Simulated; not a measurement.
## Quasiparticle gap of HfNCl (layers cut from the bulk crystal)

Wanted: the gap of HfNCl (layers cut from the bulk crystal) with a many-body correction, and the time that it takes.

Program: an electronic-structure code. Level of theory: PBE, then G0W0 on it, plane waves, PAW. Results are calculated unless marked as measured.

### Step 1. The starting structure

The cell holds 6 atoms: 2 Cl, 2 Hf and 2 N. Its edges and angles: a = 3.565 Å, b = 3.565 Å, c = 39.600 Å, α = 90.0°, β = 90.0°, γ = 120.0°. It derives from HfNCl. Vacuum lies along c.

The start is a generated structure, not a measured one. In the band run's own cell and settings the largest force is 0.10 eV/Å. Spin-orbit coupling is left out unless a step names it. The Coulomb interaction is cut off across the vacuum.

### Step 2. Relaxation

The structure is relaxed first.

This step: DFT, PBE-D3(BJ), plane waves, PAW; PAW set soft_1.

Contents of input.yaml:

```yaml
crystal:
  lattice:
    - [3.5645868966, 0.0, 0.0]
    - [-1.7822934483, 3.0870228064, 0.0]
    - [0.0, 0.0, 39.6]
  atoms:
    - { symbol: Cl, position: [0.60859888, 0.39140112, 0.4216514297] }
    - { symbol: Hf, position: [0.94193222, 0.05806778, 0.467224368] }
    - { symbol: "N", position: [0.27526555, 0.72473445, 0.478434524] }
    - { symbol: "N", position: [0.94193222, 0.05806778, 0.521565476] }
    - { symbol: Hf, position: [0.27526555, 0.72473445, 0.532775632] }
    - { symbol: Cl, position: [0.60859888, 0.39140112, 0.5783485703] }
  periodic: [true, true, false]
kpoints:
  mp_grid: { grid: [9, 9, 1] }
hamiltonian:
  xc: pbe
  dispersion: d3bj
  pseudopotentials: { kind: paw, paw: { folder: soft_1 } }
scf:
  occupations: { method: fermi_dirac, width: 0.02 }
relax:
  f_tol: 0.01
  max_steps: 100
  cell: {}
```

Launch:

```
dft run input.yaml --threads 4 --pin off --max-ram 17510MiB --backend cpu --events-out ev --progress --plain --runs-dir out
```

Numbers of over 12 decimals in the logs are rounded to 6 here.

The log of the run:

```text
Engine: dft, aarch64-unknown-linux-gnu
Pseudopotentials: kind: paw
Pseudopotential: Cl, paw, valence charge 7, recommended cutoff 420 eV (normal), soft_1/Cl.paw
Pseudopotential: Hf, paw, valence charge 26, recommended cutoff 420 eV (normal), soft_1/Hf.paw
Pseudopotential: N, paw, valence charge 5, recommended cutoff 420 eV (normal), soft_1/N.paw
Functional definition: PBE
  parameter kappa = 0.804
  parameter beta = 0.066725
  exchange = pbe_x(kappa = kappa, mu = beta*pi^2/3)
  correlation = pbe_c(beta = beta)
Crystal: 6 atoms, lattice volume = 435.757 Å³
Basis set: ecut = 420 eV, 8395 PW (Γ), exchange–correlation on 48×48×540 points (8 copies of the dense FFT grid, shifted against one another)
Bands: 46, of which v1, the nominal top of the filled ones, is band 38 counted from 1 (37 counted from 0)
Symmetry: 12 space group operations
Space group: P-3m1 (ITA 164), of the structure as read, at distance tolerance 7.6e-5 Å
k-points: 12 of 81
Non-local potential: Cl, projectors of the file, l = 0: 2, l = 1: 2, l = 2: 1
Non-local potential: Hf, projectors of the file, l = 0: 3, l = 1: 2, l = 2: 2, l = 3: 3
Non-local potential: N, projectors of the file, l = 0: 2, l = 1: 2, l = 2: 1
PAW form: soft (Blöchl's): semilocal exchange-correlation on the pseudo side does not see the compensation charge
PAW one-centre angular grid: Cl, 110 points (default); XC on 64 Gauss nodes
PAW one-centre angular grid: Hf, 590 points (default); XC on 64 Gauss nodes
PAW one-centre angular grid: N, 110 points (default); XC on 64 Gauss nodes
Initial density: superposition of atomic densities (neutral atoms: chi_scale 0, normalization atom)
Initial wavefunctions: pseudopotential atomic-orbital guess
Functional: x = pbe(κ = 0.804, μ = 0.219515), c = pbe(β = 0.066725)
SCF iter   1: F=—  HF=-34391.052635 eV  |F-HF|=—  |Δ(HF+E_count)|=         —  Δρ=6.82e-2  dr2=2.80e1  ethr=3.10e-3  ⟨swp⟩=11.7  Hψ=3262  notcnv=0
preconditioner: auto → Resta (q_TF=auto, 2.039 Å⁻¹)  ε∞=1.8  [insulator: Δε(μ)=2.840 eV  Ē_g=16.744 eV  σ=0.020 eV  W_gap=1.00  n_scr=30 (ndim 8)  ℏωp=15.1 eV  f_vac=0.763  D(μ)=0.00/eV (n_scr^D=0)  ε∞_Penn≈1.8  vacuum switching on, ρ_ref=2.0e-2 e/Å³]
SCF iter   2: F=—  HF=-34385.150403 eV  |F-HF|=—  |Δ(HF+E_count)|=    5.90e0  Δρ=4.10e-2  dr2=6.81e0  ethr=3.10e-3  ⟨swp⟩=5.2  Hψ=1636  notcnv=0  defer=35
SCF iter   3: F=—  HF=-34383.723301 eV  |F-HF|=—  |Δ(HF+E_count)|=    1.43e0  Δρ=1.09e-2  dr2=3.98e-1  ethr=3.10e-3  ⟨swp⟩=4.5  Hψ=1465  notcnv=0  defer=28
SCF iter   4: F=—  HF=-34383.702982 eV  |F-HF|=—  |Δ(HF+E_count)|=   2.03e-2  Δρ=3.49e-3  dr2=1.03e-1  ethr=5.23e-4  ⟨swp⟩=4.2  Hψ=1175  notcnv=0  defer=28
SCF iter   5: F=—  HF=-34383.691158 eV  |F-HF|=—  |Δ(HF+E_count)|=   1.18e-2  Δρ=1.21e-3  dr2=9.12e-3  ethr=1.36e-4  ⟨swp⟩=4.6  Hψ=1236  notcnv=0  defer=28
SCF iter   6: F=—  HF=-34383.688689 eV  |F-HF|=—  |Δ(HF+E_count)|=   2.47e-3  Δρ=5.18e-4  dr2=9.92e-4  ethr=1.20e-5  ⟨swp⟩=3.2  Hψ=1305  notcnv=0  defer=28
SCF iter   7: F=—  HF=-34383.688732 eV  |F-HF|=—  |Δ(HF+E_count)|=   4.28e-5  Δρ=3.41e-4  dr2=6.27e-4  ethr=1.30e-6  ⟨swp⟩=3.2  Hψ=1368  notcnv=0  defer=28
SCF iter   8: F=—  HF=-34383.688534 eV  |F-HF|=—  |Δ(HF+E_count)|=   1.98e-4  Δρ=1.03e-4  dr2=3.67e-5  ethr=8.24e-7  ⟨swp⟩=2.8  Hψ=994  notcnv=0  defer=28
SCF iter   9: F=—  HF=-34383.688635 eV  |F-HF|=—  |Δ(HF+E_count)|=   1.01e-4  Δρ=2.86e-5  dr2=2.35e-6  ethr=4.82e-8  ⟨swp⟩=4.0  Hψ=1387  notcnv=0  defer=28
SCF iter  10: F=—  HF=-34383.688634 eV  |F-HF|=—  |Δ(HF+E_count)|=   6.30e-7  Δρ=8.55e-6  dr2=2.31e-7  ethr=3.09e-9  ⟨swp⟩=3.2  Hψ=1302  notcnv=0  defer=28
SCF iter  11: F=-34383.688634 eV  HF=-34383.688634 eV  |F-HF|=6.70e-9  |Δ(HF+E_count)|=   1.00e-8  Δρ=1.95e-6  dr2=1.16e-8  ethr=1.32e-10  ⟨swp⟩=7.5  Hψ=3179  notcnv=0
SCF 1 converged in 11 iterations: F = -34383.688634 eV  dr2 = 1.16e-8
  greatest PAW one-centre occupation: 0.999 electrons in one spin orbital (limit 2), on the Hf atom at site 4 (counted from 0), in its partial waves of l = 0
relax step   1: F+E_penalty+E_count = -34383.68863436 eV  Δ(F+E_penalty+E_count) = +0.000e0 eV  max|allowed force component| = 1.645e-1 eV/Å  Δτ_max = 0.0000 Å  P = +1.396 N/m  Ω = 435.757 Å³  fix = [c, alpha, beta]  reactions: c +0.000 N/m  (11 SCF iters, dr2 threshold 1.00e-7 eV, accepted)
[...]
relax step   2: F+E_penalty+E_count = -34383.69186779 eV  Δ(F+E_penalty+E_count) = -3.233e-3 eV  max|allowed force component| = 1.124e-1 eV/Å  Δτ_max = 0.0346 Å  P = -0.392 N/m  Ω = 438.187 Å³  energy of the carried Pulay correction = -5.660e-4 eV  fix = [c, alpha, beta]  reactions: c -0.000 N/m  (6 SCF iters, dr2 threshold 6.00e-7 eV, accepted)
[...]
relax step   3: F+E_penalty+E_count = -34383.69399949 eV  Δ(F+E_penalty+E_count) = -2.132e-3 eV  max|allowed force component| = 6.731e-3 eV/Å  Δτ_max = 0.0182 Å  P = -0.087 N/m  Ω = 438.450 Å³  energy of the carried Pulay correction = -6.271e-4 eV  fix = [c, alpha, beta]  reactions: c -0.000 N/m  (6 SCF iters, dr2 threshold 6.00e-7 eV, accepted)
[...]
relax step   4: F+E_penalty+E_count = -34383.69408540 eV  Δ(F+E_penalty+E_count) = -8.591e-5 eV  max|allowed force component| = 6.014e-3 eV/Å  Δτ_max = 0.0010 Å  P = -0.025 N/m  Ω = 438.200 Å³  energy of the carried Pulay correction = -5.691e-4 eV  fix = [c, alpha, beta]  reactions: c -0.000 N/m  (5 SCF iters, dr2 threshold 7.25e-9 eV, accepted)
[...]
relax step   5: F+E_penalty+E_count = -34383.69471473 eV  Δ(F+E_penalty+E_count) = -6.293e-4 eV  max|allowed force component| = 6.066e-3 eV/Å  Δτ_max = 0.0000 Å  P = -0.015 N/m  Ω = 438.200 Å³  fix = [c, alpha, beta]  reactions: c -0.000 N/m  stress off target by 1.50e-2 N/m on what of the cell is left free  SCF on the basis re-selected at this cell (its energy is not comparable with the rows above)  (7 SCF iters)
basis re-selected at this cell: Δ(F+E_penalty+E_count) = -6.293e-4 eV, ΔP = +0.010 N/m vs the last step (what re-selecting the basis moved, of the pressure what is left beyond the Pulay correction that the steps carried, after the strain that the cell walked since its last selection, with what the two solves' SCF thresholds leave and, on support functions, any second-order correction that the steps lacked; it is no m [...]
SCF converged after 7 iterations
Free energy (F): -34383.694715 eV
Harris-Foulkes:  -34383.694715 eV  (|F-HF|=1.24e-7)
Internal energy: -34383.694715 eV  (E = F + TS)
E sigma→0 (E₀):  -34383.694715 eV
Fermi energy:    -5.521124 eV
--- Per-component energies (eV) ---
  E_band       = -1586.218778
  E_kinetic    = 1377.308817
  E_local      = -384424.459727  (includes V_loc(G=0)·N_el)
  E_nonlocal   = 256.053117
  E_hartree    = 191133.729078
  E_xc         = -867.723130
  E_vxc        = -894.478113  (∫ρ·V_xc dr)
  E_paw        = -16971.246737  (= ΣΔE_a)
  E_vpaw       = -168.103513  (= ΣTr[D̂ρ^β])
  E_aug_tail   = 0.002042  (compensation charges beyond the density's cutoff)
  E_ewald      = 175114.003134
  E_disp       = -1.361309  (pairwise vdW)
  E_smearing   = -0.000000  (= −TS)
  E_closure    = -0.000000  (closes the sum)
  Σ components = -34383.694715   (vs F -34383.694715, Δ=0.00e0)
--- Forces (eV/Å), atoms counted from 1 ---
  atom   1  Cl     0.00000000    -0.00000000     0.00056092
  atom   2  Hf     0.00000000    -0.00000000    -0.00606645
  atom   3  N      0.00000000     0.00000000    -0.00467340
  atom   4  N      0.00000000    -0.00000000     0.00467340
  atom   5  Hf     0.00000000     0.00000000     0.00606645
  atom   6  Cl     0.00000000     0.00000000    -0.00056092
  max |Σ_I F_I| component: 4.63e-17 eV/Å
--- 2D stress c σ (N/m, compression-positive) ---
       -0.014965       0.000000      -0.000000
        0.000000      -0.014965      -0.000000
       -0.000000      -0.000000      -0.000000
  P = ½ c Tr σ = -0.0150 N/m
--- Relaxed structure (4 steps of the walk, 4 accepted, 1 SCFs on fresh bases) ---
  F+E_penalty+E_count = -34383.69471473 eV   max|allowed force component| = 6.066e-3 eV/Å   (the final SCF, on the basis selected at the relaxed cell)
  cell:  # Å, volume = 438.2002 Å³
    - [3.574567, 0.0, 0]
    - [-1.787283, 3.095666, 0]
    - [0, 0, 39.6]
  atoms:
    - { symbol: Cl, position: [0.608599, 0.391401, 0.421212] }
    - { symbol: Hf, position: [0.941932, 0.058068, 0.467003] }
    - { symbol: N, position: [0.27526555, 0.72473445, 0.478299] }
    - { symbol: N, position: [0.941932, 0.058068, 0.521701] }
    - { symbol: Hf, position: [0.27526555, 0.72473445, 0.532997] }
    - { symbol: Cl, position: [0.608599, 0.391401, 0.578788] }
```

Wall time 16 s (4 threads of Arm Neoverse V2, shared host); peak memory 0.9 GiB; 59 s of CPU time.

Relaxation path:

| step | energy less that of the first step (eV) | largest force component (eV/Å) | volume (Å³) |
| --- | --- | --- | --- |
| 1 | 0.0000 | 0.1645 | 435.76 |
| 2 | -0.0032 | 0.1124 | 438.19 |
| 3 | -0.0054 | 0.0067 | 438.45 |
| 4 | -0.0055 | 0.0060 | 438.20 |
| 5* | -0.0061 | 0.0061 | 438.20 |

Relaxation steps marked * repeat the geometry before them on a plane-wave basis chosen anew for their cell, so energy and pressure can jump there.

Forces are held to the 12 operations that the run works with; a distortion that breaks them can't arise in this run.

| cell as run | before | after | change |
| --- | --- | --- | --- |
| a (Å) | 3.565 | 3.575 | +0.3 % |
| b (Å) | 3.565 | 3.575 | +0.3 % |

The atoms that moved most (Å, along periodic axes as changes of fractional coordinates times the final cell, across vacuum about the mean position):

| atom | dx | dy | dz | length |
| --- | --- | --- | --- | --- |
| Cl6 | 0.000 | 0.000 | 0.017 | 0.017 |
| Cl1 | 0.000 | 0.000 | -0.017 | 0.017 |
| Hf2 | 0.000 | 0.000 | -0.009 | 0.009 |
| Hf5 | 0.000 | 0.000 | 0.009 | 0.009 |
| N4 | 0.000 | 0.000 | 0.005 | 0.005 |
| N3 | 0.000 | 0.000 | -0.005 | 0.005 |

Final coordinates:

```cif
data_structure
_symmetry_space_group_name_H-M 'P 1'
_symmetry_Int_Tables_number 1
_cell_length_a 3.5746
_cell_length_b 3.5746
_cell_length_c 39.6000
_cell_angle_alpha 90.000
_cell_angle_beta 90.000
_cell_angle_gamma 120.000
_cell_volume 438.20
loop_
_atom_site_label
_atom_site_type_symbol
_atom_site_fract_x
_atom_site_fract_y
_atom_site_fract_z
_atom_site_occupancy
Cl1 Cl 0.60860 0.39140 0.42121 1
Hf2 Hf 0.94193 0.05807 0.46700 1
N3 N 0.27527 0.72473 0.47830 1
N4 N 0.94193 0.05807 0.52170 1
Hf5 Hf 0.27527 0.72473 0.53300 1
Cl6 Cl 0.60860 0.39140 0.57879 1
```

### Step 3. Bands along the symmetry lines

Levels along a band path and on the mesh show where this functional puts the band edges.

This step: DFT, PBE, plane waves, PAW; PAW set soft_1.

The cell differs from the one that the last finished run ended in (c 39.600 → 35.700 Å).

Contents of input.yaml:

```yaml
crystal:
  lattice:
    - [3.5745666342, 0.0, 0.0]
    - [-1.7872833171, 3.0956655128, 0.0]
    - [0.0, 0.0, 35.7]
  atoms:
    - { symbol: Cl, position: [0.6085988833, 0.3914011167, 0.4126051116] }
    - { symbol: Hf, position: [0.9419322167, 0.0580677833, 0.4633982481] }
    - { symbol: "N", position: [0.27526555, 0.72473445, 0.4759285467] }
    - { symbol: "N", position: [0.9419322167, 0.0580677833, 0.5240714533] }
    - { symbol: Hf, position: [0.27526555, 0.72473445, 0.5366017519] }
    - { symbol: Cl, position: [0.6085988833, 0.3914011167, 0.5873948884] }
  periodic: [true, true, false]
kpoints:
  mp_grid: { grid: [6, 6, 1] }
  band_path:
    path:
      - [0, 0, 0]
      - [0.5, 0, 0]
      - [0.3333333333333, 0.3333333333333, 0]
      - [0, 0, 0]
    npoints: 10
hamiltonian:
  xc: pbe
  pseudopotentials: { kind: paw, paw: { folder: soft_1 } }
scf:
  occupations: { method: fermi_dirac, width: 0.02 }
  n_extra_bands: 6
output:
  eigenvalues: true
  forces: true
  stress: true
  write_density: true
  write_potential: true
  elf: true
  volumetric_format: npy
```

The log of the run:

```text
[...]
Crystal: 6 atoms, lattice volume = 395.044 Å³
Basis set: ecut = 420 eV, 7613 PW (Γ), exchange–correlation on 48×48×480 points (8 copies of the dense FFT grid, shifted against one another)
Bands: 44, of which v1, the nominal top of the filled ones, is band 38 counted from 1 (37 counted from 0)
Symmetry: 12 space group operations
[...]
k-points: 7 of 36
[...]
SCF iter   1: F=—  HF=-34389.671643 eV  |F-HF|=—  |Δ(HF+E_count)|=         —  Δρ=7.14e-2  dr2=2.79e1  ethr=3.10e-3  ⟨swp⟩=11.6  Hψ=1864  notcnv=0
[...]
SCF iter  10: F=-34382.333264 eV  HF=-34382.333264 eV  |F-HF|=1.31e-8  |Δ(HF+E_count)|=   9.58e-8  Δρ=5.08e-6  dr2=6.36e-8  ethr=1.32e-10  ⟨swp⟩=28.1  Hψ=4611  notcnv=0
SCF 1 converged in 10 iterations: F = -34382.333264 eV  dr2 = 6.36e-8
[...]
NSCF: frozen V_eff on 31 k-points
SCF converged after 10 iterations
Free energy (F): -34382.333264 eV
[...]
Internal energy: -34382.333264 eV  (E = F + TS)
E sigma→0 (E₀):  -34382.333264 eV
Fermi energy:    -5.528271 eV
[...]
--- Forces (eV/Å), atoms counted from 1 ---
  atom   1  Cl     0.00000000    -0.00000000    -0.09664519
  atom   2  Hf     0.00000000    -0.00000000    -0.07326777
  atom   3  N      0.00000000     0.00000000    -0.02404244
  atom   4  N     -0.00000000    -0.00000000     0.02404244
  atom   5  Hf     0.00000000     0.00000000     0.07326777
  atom   6  Cl    -0.00000000     0.00000000     0.09664519
  max |Σ_I F_I| component: 3.70e-17 eV/Å
--- 2D stress c σ (N/m, compression-positive) ---
        2.123264       0.000000       0.000000
        0.000000       2.123264       0.000000
        0.000000       0.000000       0.000000
  P = ½ c Tr σ = 2.1233 N/m
--- Band table (eV; the first three rows and the last of 7) ---
  k-point 0: bands = [... 34 lower, -7.9932, -7.9464, -7.9464, -6.7068, -3.1974, -3.1974, -2.7175, -2.0834, ... 2 higher]
  k-point 1: bands = [... 34 lower, -8.3624, -8.3298, -7.9856, -6.8453, -3.0339, -3.0186, -2.4751, -1.8679, ... 2 higher]
  k-point 2: bands = [... 34 lower, -8.6345, -8.1818, -7.8216, -7.2131, -2.6826, -2.6552, -2.0884, -1.4986, ... 2 higher]
  k-point 6: bands = [... 34 lower, -8.8953, -7.9924, -7.9924, -6.8753, -4.3360, -3.1445, -1.3778, -1.3778, ... 2 higher]
```

Run time: 5.5 s. Hardware: 4 threads; peak memory 0.81 GiB.

Reading the cycles: dr2 is the Hartree energy of the density residual (eV), the measure of convergence; HF is the Harris–Foulkes estimate of the energy, which meets the free energy F at convergence.

This step gave:

```
filled bands                    : 38
gap                             : 2.369 eV
valence top at                  : k = (0.050, 0.000, 0.000)
conduction bottom at            : K
least direct gap                : 2.539 eV
cell height                     : 35.7 Å
thickness between outer atoms   : 6.240 Å
ionisation potential (top face) : 6.705 eV
electron affinity (top face)    : 4.336 eV
```

Over mesh and path the gap is 2.369 eV, from k = (0.050, 0.000, 0.000) to k = (0.333, 0.333, 0.000). The least direct gap found is 2.539 eV, at k = (0.333, 0.333, 0.000).

The electronic bands at the labelled points (eV, zero at the top of the highest nominally filled band):

| point | band 35 | band 36 | band 37 | band 38 | band 39 | band 40 | band 41 | band 42 |
| --- | --- | --- | --- | --- | --- | --- | --- | --- |
| Γ | -1.29 | -1.24 | -1.24 | 0.00 | 3.51 | 3.51 | 3.99 | 4.62 |
| halfway | -1.86 | -1.58 | -1.29 | -0.36 | 3.85 | 3.86 | 4.52 | 5.03 |
| M | -2.13 | -1.33 | -0.64 | -0.52 | 3.58 | 4.32 | 4.60 | 5.18 |
| halfway | -1.88 | -1.60 | -0.75 | -0.37 | 2.81 | 4.01 | 5.06 | 5.32 |
| K | -2.19 | -1.29 | -1.29 | -0.17 | 2.37 | 3.56 | 5.33 | 5.33 |
| halfway | -1.71 | -1.48 | -1.40 | -0.43 | 3.69 | 4.19 | 4.71 | 4.90 |
| Γ | -1.29 | -1.24 | -1.24 | 0.00 | 3.51 | 3.51 | 3.99 | 4.62 |

Valence density in the ca plane at fractional y = 0.058, with atoms of Hf and N within 0.2 Å of it. It is the smooth field of the valence electrons, not physical close to the nuclei.

Values in e/Å³, 5 rows by 16 columns, each cell a mean:
```
 0  0  0  0  0  0  0  0 10 16  1  2  0  0  0  0
 0  0  0  0  0  0  0  0  1  1  0  1  0  0  0  0
 0  0  0  0  0  0  0  0  0  0  0  0  0  0  0  0
 0  0  0  0  0  0  0  0  0  0  0  0  0  0  0  0
 0  0  0  0  0  0  0  0  5  9  1  2  0  0  0  0
```
Columns run along c (16.0 Å, from fractional 0.21 to 0.66 of the cell), rows up along a (3.6 Å). Atoms in or near the plane, at fractional coordinates: Hf at (0.46, 0.94), N at (0.52, 0.94).

Electrostatic potential energy in the ca plane at fractional y = 0.058, with atoms of Hf and N within 0.2 Å of it. With pseudopotentials it is smooth inside the atoms' cores, unlike the true potential.

Ten even steps from '0' (-38 eV) to '9' (0 eV), each cell a mean:
```
99999999999999999999872022036100289999999999
99999999999999999999874000057511689999999999
99999999999999999999987433578877788999999999
99999999999999999998888777888876678888999999
99999999999999999988888888888865567888899999
99999999999999999998888888888876567888899999
99999999999999999999888666788877778889999999
99999999999999999999986200268755789999999999
99999999999999999999873011047300389999999999
```
Columns run along c (16.0 Å, from fractional 0.21 to 0.66 of the cell; values clipped at the 3rd and 97th percentile), rows up along a (3.6 Å). Atoms in or near the plane, at fractional coordinates: Hf at (0.46, 0.94), N at (0.52, 0.94).

[end of part 1 of 2]

[Paths, hosts, dates, memory and timing lines, banners, echoed tables and standing remarks are left out of the program output.]

[Logs are printed without paths, hosts, clocks, repeated set-up lines and the standing remarks that a program may print on its own settings, such as how far it seeks lower states.]

[Runs of the session that timed out or met a known fault of the program may be left out.]

[Cells called generated may have been cut or substituted from an entry of the Crystallography Open Database or the Materials Project.]

[Hosts, paths, dates, database ids (printed as entryN), source tags and the programs' standing remarks are cut or masked in the printed files.]
